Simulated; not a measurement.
# CsGeBr3 with random displacements of 0.13 Å: spectral function in the small cell's zone, part 2 of 2

Wanted: the spectral function A(k,E) of CsGeBr3 with random displacements of 0.13 Å along the parent's path. Spin–orbit coupling is left out of the bands unless a step names it.

DFT, LDA, plane-wave PAW, default files, scalar-relativistic.

So far, gap on the k-mesh (eV): step 2 (unfolding onto the small cell) 1.23.

### Step 3. The host crystal

System of this step: CsGeBr3. It takes space group R3m (No. 160, trigonal). The conventional cell has a = 7.939 Å, b = 7.939 Å, c = 10.005 Å, α = 90.00°, β = 90.00°, γ = 120.00°. Nearest to Cs lie 12 Br at 3.97 to 4.09 Å. Br has 2 Ge at 2.55 to 3.14 Å and 4 Cs at 3.97 to 4.09 Å nearest. Nearest to Ge lie 6 Br at 2.55 to 3.14 Å. Farther neighbours and most contacts between anions are not listed.

The perfect host is the reference for the supercell.

File input.yaml:

```yaml
crystal:
  lattice:
    - [3.9692828316, 2.2916665113, 3.3349688208]
    - [-3.9692828316, 2.2916665113, 3.3349688208]
    - [0.0, -4.5833330226, 3.3349688208]
  atoms:
    - { symbol: Cs, position: [0.00130404, 0.00130404, 0.00130404] }
    - { symbol: Br, position: [0.50547246, 0.02866813, 0.50547246] }
    - { symbol: Br, position: [0.50547246, 0.50547246, 0.02866813] }
    - { symbol: Br, position: [0.02866813, 0.50547246, 0.50547246] }
    - { symbol: Ge, position: [0.47708291, 0.47708291, 0.47708291] }
kpoints:
  mp_grid: { grid: [6, 6, 6] }
  band_path:
    path:
      - [[0.0, 0.0, 0.0], [0.5, 0.5, 0.5], [0.518538, 0.481462, 0.5]]
      - [[0.5, -0.481462, 0.481462], [0.5, 0.0, 0.0], [0.0, 0.0, 0.0], [0.490731, -0.490731, 0.0]]
      - [[0.509269, 0.0, 0.490731], [0.5, 0.0, 0.5]]
    npoints: 11
scf:
  occupations: { method: fermi_dirac, width: 0.02 }
  n_extra_bands: 12
hamiltonian:
  xc: lda
  pseudopotentials: { kind: paw }
output:
  forces: true
  stress: true
  dos:
    projected: true
    de: 0.05
    e_range: [-30, 12]
    nscf_kmesh: { grid: [8, 8, 8] }
  fatbands: true
```

On the command line:

```
dft run input.yaml --threads 4 --pin off --max-ram 10240MiB --backend cpu --events-out ev --progress --plain --runs-dir out
```

Run time: 14 s. Hardware: 4 threads of Intel Xeon at 2.60GHz (Ice Lake), shared host; peak memory 0.66 GiB.

Numbers from this step:

| Item | Value |
| --- | --- |
| free energy | -17807.5776 eV |
| Fermi energy | 4.213 eV |
| symmetry operations | 6 |
| pressure | -1.870 GPa |
| gap on the k-mesh | 1.128 eV |
| share of occupied states in no projected shell | 0.0034 of the occupied states in the window |
| gap on the path | 1.128 eV |
| least direct gap on the path | 1.128 eV |
| valence top on path | 0 eV |

The electronic bands at the labelled points (eV, zero at the valence-band maximum; v1 is the highest filled band, c1 the lowest empty one):

| point | v4 | v3 | v2 | v1 | c1 | c2 | c3 | c4 |
| --- | --- | --- | --- | --- | --- | --- | --- | --- |
| Γ | -2.28 | -2.14 | -2.14 | -2.09 | 2.75 | 3.73 | 3.73 | 4.06 |
| 0.45 of the way | -2.08 | -2.08 | -2.07 | -1.97 | 3.35 | 3.47 | 3.47 | 4.06 |
| T | -1.78 | -1.78 | -1.76 | 0.00 | 1.13 | 1.34 | 1.34 | 4.32 |
| 0.46 of the way | -1.78 | -1.78 | -1.76 | 0.00 | 1.13 | 1.34 | 1.34 | 4.32 |
| H2 | -1.78 | -1.78 | -1.76 | -0.02 | 1.14 | 1.34 | 1.36 | 4.33 |
| jump to H0 | -1.78 | -1.78 | -1.76 | -0.02 | 1.14 | 1.34 | 1.36 | 4.33 |
| 0.55 of the way | -2.27 | -2.19 | -2.02 | -1.22 | 1.81 | 3.34 | 3.62 | 4.64 |
| L | -2.42 | -2.41 | -2.29 | -1.55 | 2.12 | 4.33 | 4.58 | 4.87 |
| 0.45 of the way | -2.36 | -2.35 | -2.23 | -1.97 | 3.38 | 3.56 | 4.24 | 4.31 |
| Γ | -2.28 | -2.14 | -2.14 | -2.09 | 2.75 | 3.73 | 3.73 | 4.06 |
| 0.55 of the way | -2.47 | -2.32 | -2.15 | -1.72 | 3.11 | 3.47 | 4.11 | 4.58 |
| S0 | -2.51 | -2.47 | -1.78 | -0.76 | 1.65 | 1.83 | 4.61 | 5.07 |
| jump to S2 | -2.51 | -2.47 | -1.78 | -0.76 | 1.65 | 1.83 | 4.61 | 5.07 |
| 0.46 of the way | -2.51 | -2.47 | -1.78 | -0.76 | 1.65 | 1.83 | 4.60 | 5.07 |
| F | -2.51 | -2.47 | -1.78 | -0.76 | 1.65 | 1.83 | 4.60 | 5.07 |

Of the projections kept (Cs s, Cs p, Br s, Br p, Ge s, Ge p, not projected), the largest for each band there; the rest of the weight can lie on other orbitals:

| point | v4 | v3 | v2 | v1 | c1 | c2 | c3 | c4 |
| --- | --- | --- | --- | --- | --- | --- | --- | --- |
| Γ | Br p 1.00 | Br p 0.98 | Br p 0.98 | Br p 0.95 | Cs s 0.76 | not projected 1.00 | not projected 1.00 | not projected 0.60 |
| T | Br p 0.99 | Br p 0.99 | Br p 1.00 | Br p 0.57 | Ge p 0.72 | Ge p 0.77 | Ge p 0.77 | Cs s 0.80 |
| H2 | Br p 0.99 | Br p 0.99 | Br p 1.00 | Br p 0.57 | Ge p 0.72 | Ge p 0.77 | Ge p 0.77 | Cs s 0.79 |
| H0 | Br p 0.99 | Br p 0.99 | Br p 1.00 | Br p 0.57 | Ge p 0.72 | Ge p 0.77 | Ge p 0.77 | Cs s 0.79 |
| L | Br p 0.98 | Br p 0.98 | Br p 0.99 | Br p 0.70 | Ge p 0.73 | Cs s 0.65 | Ge p 0.47 | not projected 0.69 |
| Γ | Br p 1.00 | Br p 0.98 | Br p 0.98 | Br p 0.95 | Cs s 0.76 | not projected 1.00 | not projected 1.00 | not projected 0.60 |

The DOS has structure finer than the step of the table below, so its rows give means over 1 eV, whole bins alone (the curve runs from -26.4 to 6.79 eV). Peaks (eV: height): total -24.9: 100, -21.4: 20, -14.7: 21.5, -8.1: 42.2; Br 4p -4.6: 3.57, -3.3: 7.81, -2.9: 7.92, -2.3: 12.2; Cs 5p -8.1: 39.6; Ge 4s -15.1: 0.658, -8.4: 1.46, -1.5: 0.389; Ge 4p -14.7: 1.45, -4.6: 1.52, 2.1: 1.77, 4.4: 1.46.

* holds the states left over by the projection beside any projected weight of its own. The DOS by E, zero at the valence-band maximum; means over each step; 7 of 10 lines; values in states/eV/cell:

| E (eV) | total | Br 4p | Cs 5p | Ge 4s | Ge 4p | Br 4s | Cs 6p* |
| --- | --- | --- | --- | --- | --- | --- | --- |
| -25 | 10.00 | 0.00283 | 0 | 8.1e-6 | 2.3e-4 | 0.00217 | 0 |
| -24 | 0 | 0 | 0 | 0 | 0 | 0 | 0 |
| -23 | 0 | 0 | 0 | 0 | 0 | 0 | 0 |
| -22 | 0.112 | 2.2e-4 | 0 | 0 | 1.4e-4 | 0 | 0 |
| -21 | 1.89 | 0.00378 | 0 | 2.3e-5 | 0.00243 | 1.8e-4 | 0 |
| -20 | 0 | 0 | 0 | 0 | 0 | 0 | 0 |
| -19 | 0 | 0 | 0 | 0 | 0 | 0 | 0 |
| -18 | 0 | 0 | 0 | 0 | 0 | 0 | 0 |
| -17 | 0 | 0 | 0 | 0 | 0 | 0 | 0 |
| -16 | 0 | 0 | 0 | 0 | 0 | 0 | 0 |
| -15 | 6.00 | 0.0206 | 0.00395 | 0.146 | 0.351 | 5.35 | 0 |
| -14 | 0 | 0 | 0 | 0 | 0 | 0 | 0 |
| -13 | 0 | 0 | 0 | 0 | 0 | 0 | 0 |
| -12 | 0 | 0 | 0 | 0 | 0 | 0 | 0 |
| -11 | 0 | 0 | 0 | 0 | 0 | 0 | 0 |
| -10 | 0 | 0 | 0 | 0 | 0 | 0 | 0 |
| -9 | 0.397 | 0.128 | 0.00434 | 0.238 | 0.00327 | 0.0221 | 0.00128 |
| -8 | 7.58 | 0.501 | 5.90 | 1.00 | 0.0256 | 0.140 | 0.00783 |
| -7 | 0.0255 | 0.00492 | 4.4e-4 | 0.0171 | 4.1e-4 | 0.00247 | 1.1e-4 |
| -6 | 0 | 0 | 0 | 0 | 0 | 0 | 0 |
| -5 | 1.17 | 0.807 | 0 | 0.00221 | 0.344 | 0.00830 | 0.0102 |
| -4 | 2.96 | 2.16 | 0 | 0.0443 | 0.629 | 0.0498 | 0.0330 |
| -3 | 5.76 | 5.26 | 0 | 0.0413 | 0.220 | 0.0387 | 0.0984 |
| -2 | 6.99 | 6.61 | 0 | 0.142 | 0.142 | 0.0133 | 0.0686 |
| -1 | 1.07 | 0.652 | 0 | 0.245 | 0.149 | 0.0113 | 0.0140 |
| 0 | 0.0313 | 0.0166 | 0 | 0.00890 | 0.00508 | 4.1e-4 | 3.3e-4 |
| 1 | 0.0783 | 0.0105 | 0 | 0.00174 | 0.0557 | 0.00682 | 0.00330 |
| 2 | 1.81 | 0.322 | 0 | 0.0331 | 1.23 | 0.123 | 0.0903 |
| 3 | 1.72 | 0.368 | 0 | 0.0352 | 0.939 | 0.0970 | 0.124 |
| 4 | 3.21 | 0.502 | 0 | 0.0165 | 0.997 | 0.0771 | 1.09 |
| 5 | 6.22 | 0.349 | 0 | 0.00806 | 0.550 | 0.0261 | 4.67 |
| 6 | 5.08 | 0.0923 | 0 | 0.00299 | 0.0935 | 0.00664 | 4.72 |

Recipe: projected DOS times atomic cross section and asymmetry factor (linear light, 54.7° from the polarisation), occupied states only, Fermi edge at 300 K, a Lorentzian width of 0.05 eV growing by 0.03 eV per eV of binding energy, and a resolution of 0.6 eV. Curves are cut 10 eV under the photon energy, above any shell that the free atom's threshold puts out of reach, or at the lower edge of the window: 11.2 eV at 21.2 eV, 26.4 eV at 40.8 eV, 26.4 eV at 1486.7 eV, 26.4 eV at 2984.3 eV and 26.4 eV at 5414.7 eV. Matrix elements of the solid and inelastic losses aren't modelled, nor non-dipole terms, which matter above 3 keV.

Share of each shell in the spectrum's area (%), by photon energy:

| shell | 21.2 eV | 40.8 eV | 1486.7 eV | 2984.3 eV | 5414.7 eV |
| --- | --- | --- | --- | --- | --- |
| Cs 5s | 0.0 | 1.1 | 4.8 | 7.8 | 11.1 |
| Cs 5p | 31.4 | 25.5 | 13.1 | 19.0 | 22.2 |
| Br 4s | 0.0 | 4.6 | 13.8 | 20.9 | 26.9 |
| Br 4p | 67.1 | 43.4 | 27.5 | 29.8 | 26.1 |
| Ge 4s | 0.0 | 1.9 | 2.7 | 4.0 | 5.1 |
| Ge 4p | 1.5 | 1.6 | 1.3 | 1.3 | 1.1 |
| Ge 3d | 0.0 | 21.8 | 36.7 | 17.1 | 7.5 |

Cross sections used, in Mb an electron:

| shell | 21.2 eV | 40.8 eV | 1486.7 eV | 2984.3 eV | 5414.7 eV |
| --- | --- | --- | --- | --- | --- |
| Cs 5s | - | 0.043 | 0.0013 | 3.5e-4 | 1.1e-4 |
| Cs 5p | 4.1 | 0.33 | 0.0011 | 2.9e-4 | 7.5e-5 |
| Br 4s | - | 0.062 | 0.0013 | 3.3e-4 | 9.5e-5 |
| Br 4p | 3.2 | 0.20 | 8.7e-4 | 1.6e-4 | 3.2e-5 |
| Ge 4s | 0.0022 | 0.078 | 7.4e-4 | 1.9e-4 | 5.4e-5 |
| Ge 4p | 0.73 | 0.064 | 3.6e-4 | 6.3e-5 | 1.2e-5 |
| Ge 3d | - | 0.17 | 0.0019 | 1.6e-4 | 1.5e-5 |

At this level the gap is 1.13 eV on the path.

### Step 4. Other settings: basis.ecutwfc = "450 eV"

This step: DFT, LDA, plane-wave PAW, default files, scalar-relativistic; changed: basis.ecutwfc = "450 eV".

System of this step: CsGeBr3. The cell holds 20 atoms: 4 Cs, 12 Br and 4 Ge. Its edges and angles: a = 9.754 Å, b = 9.754 Å, c = 9.754 Å, α = 71.1°, β = 71.1°, γ = 108.9°. It derives from CsGeBr3. How the cell was made: thermal; rms displacement (Å): 0.13.

Some settings are changed to see whether the read-outs move.

File input.yaml:

```yaml
crystal:
  lattice:
    - [0.0, 9.1666660452, 3.3349688208]
    - [7.9385656632, -4.5833330226, 3.3349688208]
    - [7.9385656632, 4.5833330226, -3.3349688208]
  atoms:
    - { symbol: Cs, position: [0.991481428, 0.9922020586, 0.9973663772] }
    - { symbol: Cs, position: [0.0008960008, 0.504193417, 0.4983307185] }
    - { symbol: Cs, position: [0.5095519266, 0.00651254, 0.5014580449] }
    - { symbol: Cs, position: [0.4910705464, 0.4951209329, 0.0006172546] }
    - { symbol: Br, position: [0.259495959, 0.4966933221, 0.7384578513] }
    - { symbol: Br, position: [0.2548479074, 0.9853839633, 0.242292137] }
    - { symbol: Br, position: [0.7620026881, 0.4960812646, 0.2406469398] }
    - { symbol: Br, position: [0.7677797513, 0.0071485908, 0.7207310981] }
    - { symbol: Br, position: [0.4920911939, 0.268383313, 0.7303891904] }
    - { symbol: Br, position: [0.5155686481, 0.7739049098, 0.2356810243] }
    - { symbol: Br, position: [0.9966738499, 0.2722524569, 0.2254968052] }
    - { symbol: Br, position: [0.0174618477, 0.7775989599, 0.7207372502] }
    - { symbol: Br, position: [0.2731180509, 0.2717237858, 0.4916106937] }
    - { symbol: Br, position: [0.2579121709, 0.7621389676, 0.9970331248] }
    - { symbol: Br, position: [0.7661519233, 0.2656463678, 0.0032027871] }
    - { symbol: Br, position: [0.7580223362, 0.7619621582, 0.5105338878] }
    - { symbol: Ge, position: [0.4663530134, 0.4703592603, 0.5353690503] }
    - { symbol: Ge, position: [0.4722573955, 0.9775175484, 0.0273561268] }
    - { symbol: Ge, position: [0.9555328371, 0.4762733299, 0.0293038682] }
    - { symbol: Ge, position: [0.9734534403, 0.9694064968, 0.5265798577] }
kpoints:
  mp_grid: { grid: [4, 4, 4] }
scf:
  occupations: { method: fermi_dirac, width: 0.02 }
  n_extra_bands: 35
hamiltonian:
  xc: lda
  pseudopotentials: { kind: paw }
output:
  forces: true
  stress: true
  eigenstates:
    kpoints:
      - [0.0, 0.0, 0.0]
      - [0.08333333, 0.08333333, -0.08333333]
      - [0.16666667, 0.16666667, -0.16666667]
      - [0.25, 0.25, -0.25]
      - [0.33333333, 0.33333333, -0.33333333]
      - [0.41666667, 0.41666667, -0.41666667]
      # [... 16 more points ...]
      - [0.018538, 0.0, 0.018538]
      - [0.009269, 0.0, 0.009269]
    e_range: [-9.0, 7.0]
    unfold: { supercell_matrix: [[1, 1, -1], [1, -1, 1], [1, -1, -1]] }
basis:
  ecutwfc: "450 eV"
```

Wall time 2.5 min (4 threads); peak memory 3.9 GiB; 9.8 min of CPU time.

Numbers from this step:

| Item | Value |
| --- | --- |
| free energy | -71230.0115 eV |
| Fermi energy | 4.388 eV |
| symmetry operations | 1 |
| pressure | -1.015 GPa |
| gap on the k-mesh | 1.233 eV |

A(k,E), total over k along the path and E. Zero: valence-band maximum.

Ten even steps from '_' (0.06 eV⁻¹) to '@' (4.26 eV⁻¹), each cell a mean:
```
##****++**::........--##**==++++**##**++++**%%########
::======++##########**++##@@##**==::==##**##**++++++++
**##@@==--------------::**++######**##%%##==::::......
##****++..____________--....::++**##**++**..__________
::--::==::____________::____..::::::::::::--__________
::..____**..________==..::::..__..::..____::--........
________..**========--::..__________________::--------
__________..========..________________________________
____________........__________________________________
__________::::::::::..________________________________
________::..________..::____________________::::::::::
......::::::--------::::::::::..........::::::........
@@@@@@%%##**********##**++++**##@@@@%%##**++++========
##%%##++==--========--++%%@@@@@@%%##%%@@%%%%%%%%%%%%%%
....::==##@@@@@@@@@@%%##++====--......--++++**********
::----++++----------====::....::--::--::::------------
======::..____________::--================--::::::::::
::..____________________........::::::....____________
______________________________________________________
______________________________________________________
....____________________________......________________
--====::::..________::::--========--======--::::::::::
```
Columns: k along the path (Å⁻¹) from 0 to 3.08 (not evenly spaced); rows upwards: E (eV) from -8.08 to 5.76.

Peaks of A(k,E) at the labelled points: for each region the eleven nearest the zero at most, each over 6 % of that point's highest, and the highest may be left out; weight and spread sum the levels within three half widths or 0.3 eV, so near peaks share levels. Peaks of the spectral function, the first 40 of 62 rows:

| point | weight on | E (eV) | A (1/eV) | weight near the peak | rms spread of levels (eV) |
| --- | --- | --- | --- | --- | --- |
| Γ | total | -7.52 | 1.871 | 0.966 | 0 |
| Γ | total | -4.92 | 3.12 | 1.951 | 0.069 |
| Γ | total | -4.18 | 1.892 | 1.195 | 0.228 |
| Γ | total | -2.32 | 6.206 | 5.886 | 0.191 |
| Γ | total | 2.62 | 1.82 | 1 | 0.07 |
| Γ | total | 3.6 | 3.873 | 3.717 | 0.247 |
| Γ | total | 4.2 | 3.458 | 2.91 | 0.199 |
| Γ | total | 5.54 | 4.41 | 2.972 | 0.126 |
| T | total | -3.56 | 4.647 | 4.692 | 0.235 |
| T | total | -3.14 | 3.726 | 4.962 | 0.28 |
| T | total | -1.9 | 4.652 | 2.965 | 0.111 |
| T | total | 0 | 1.717 | 0.96 | 0 |
| T | total | 1.46 | 3.707 | 2.874 | 0.118 |
| T | total | 4.24 | 1.88 | 2.335 | 0.284 |
| T | total | 4.84 | 4.136 | 3.408 | 0.206 |
| H_2 | total | -3.56 | 4.634 | 4.691 | 0.234 |
| H_2 | total | -3.14 | 3.731 | 4.963 | 0.28 |
| H_2 | total | -1.9 | 4.645 | 2.964 | 0.111 |
| H_2 | total | -0.02 | 1.713 | 0.96 | 0 |
| H_2 | total | 1.46 | 3.717 | 2.873 | 0.118 |
| H_2 | total | 4.24 | 1.891 | 2.31 | 0.282 |
| H_2 | total | 4.84 | 4.113 | 3.419 | 0.208 |
| H_0 | total | -3.56 | 4.634 | 4.695 | 0.235 |
| H_0 | total | -3.14 | 3.731 | 4.963 | 0.28 |
| H_0 | total | -1.9 | 4.644 | 2.965 | 0.111 |
| H_0 | total | -0.02 | 1.712 | 0.96 | 0 |
| H_0 | total | 1.46 | 3.671 | 2.874 | 0.121 |
| H_0 | total | 4.24 | 1.893 | 2.312 | 0.282 |
| H_0 | total | 4.84 | 4.118 | 3.441 | 0.212 |
| L | total | -4.74 | 2.64 | 1.963 | 0.11 |
| L | total | -3.42 | 2.047 | 1.805 | 0.267 |
| L | total | -2.56 | 5.582 | 4.898 | 0.182 |
| L | total | -1.56 | 1.455 | 1.056 | 0.172 |
| L | total | 2.2 | 1.646 | 0.984 | 0.024 |
| L | total | 4.76 | 4.515 | 5.275 | 0.301 |
| S_0 | total | -4.6 | 1.62 | 1.018 | 0.108 |
| S_0 | total | -3.76 | 2.323 | 2.012 | 0.212 |
| S_0 | total | -3 | 3.554 | 4.923 | 0.331 |
| S_0 | total | -2.6 | 3.929 | 4.007 | 0.244 |
| S_0 | total | -1.92 | 2.12 | 1.81 | 0.281 |

Edge weights, by row:

| state (among the solved points) | E (eV) | k1 | k2 | k3 | weight |
| --- | --- | --- | --- | --- | --- |
| valence top | 0 | 0.5 | 0.5 | 0.5 | 0.96 |
| valence top | 0 | 0 | 0.5 | 0 | 0.019 |
| valence top | 0 | 0.5 | 0 | 0 | 0.011 |
| conduction bottom | 1.233 | 0.5 | 0.5 | 0.5 | 0.966 |
| conduction bottom | 1.233 | 0 | 0.5 | 0 | 0.016 |

Levels are drawn here with a half width of 0.2 eV, so heights of A(k,E) don't compare between steps with other widths.

Side by side:

| quantity | this run | base run | difference |
| --- | --- | --- | --- |
| gap on the k-mesh (eV) | 1.2335 | 1.2334 | 5.3e-5 |

The gap on the k-mesh moves by 0.00 eV at most against the base run, so this change doesn't matter for them.

### Step 5. Outcome

```json
{
 "least gap of the main run, on its meshes and path": "1.23 eV",
 "valence top among the solved points": "0.00 eV, weight 0.96 at (0.50, 0.50, 0.50) of the small cell's zone",
 "conduction bottom among the solved points": "1.23 eV, weight 0.97 at (0.50, 0.50, 0.50) of the small cell's zone",
 "weight of the stored levels near the edges (6 eV each way at most) held by levels of under half a state": "30 %, in 15.2 levels a point",
 "strongest listed peak within 13 eV of the zero, at 1486.7 eV": "2.4 eV binding, mostly Br 4p",
 "strongest listed peak within 13 eV of the zero, at 21.2 eV": "2.4 eV binding, mostly Br 4p"
}
```

**Reading.** In CsGeBr3 with random displacements of 0.13 Å, 42 % of the unfolded weight of the stored levels near the edges (6 eV each way at most) lies in levels of weight 0.8 or more, which follow one band of the small cell, and 30 % in levels under 0.5 (counting the strongest levels, 40 or so a point); close or degenerate levels can share a band's weight without a visible splitting, and the cell has a gap of 1.23 eV. At 21.2 eV the valence spectrum has its highest listed peaks within 10.8 eV at 2.4 eV (Br 4p) and 8.3 eV (Cs 5p). At 1486.7 eV the valence spectrum has its highest listed peaks within 13 eV at 2.4 eV (Br 4p) and 8.3 eV (Cs 5p). The shell named is the one with most of the intensity, cross sections included, not always the one with most states there. In the main run, from 1486.7 eV towards hard X-rays the Br 4s share grows by 14 points, as its cross section falls more slowly with photon energy than those of the shells it gains on. The structure comes from a computed Materials Project entry, not from a measurement. Semilocal functionals put filled localised shells such as Ge 3d too near the top of the filled states. The spectra rest on a 4×4×4 mesh, so closely spaced maxima can be ripples of the mesh. Spin–orbit coupling is left out, which matters for the heavy atoms here. Semilocal Kohn–Sham gaps are too small. Point labels of the unfolded spectra are those of the small cell's ideal zone; band tables of other cells use their own zones, and a strained cell shifts the points a little. One cell of 20 atoms and one direction of each star were sampled; over many such cells the split levels would merge into broadened bands.

[Logs are printed without paths, hosts, clocks, repeated set-up lines and the standing remarks that a program may print on its own settings, such as how far it seeks lower states.]

[Hosts, paths, dates, database ids (printed as entryN), source tags and the programs' standing remarks are cut or masked in the printed files.]

[Maps of the electrostatic potential energy from the program leave out the sawtooth potential of an applied field or a dipole correction, so their vacuum need not be flat; work functions include it.]
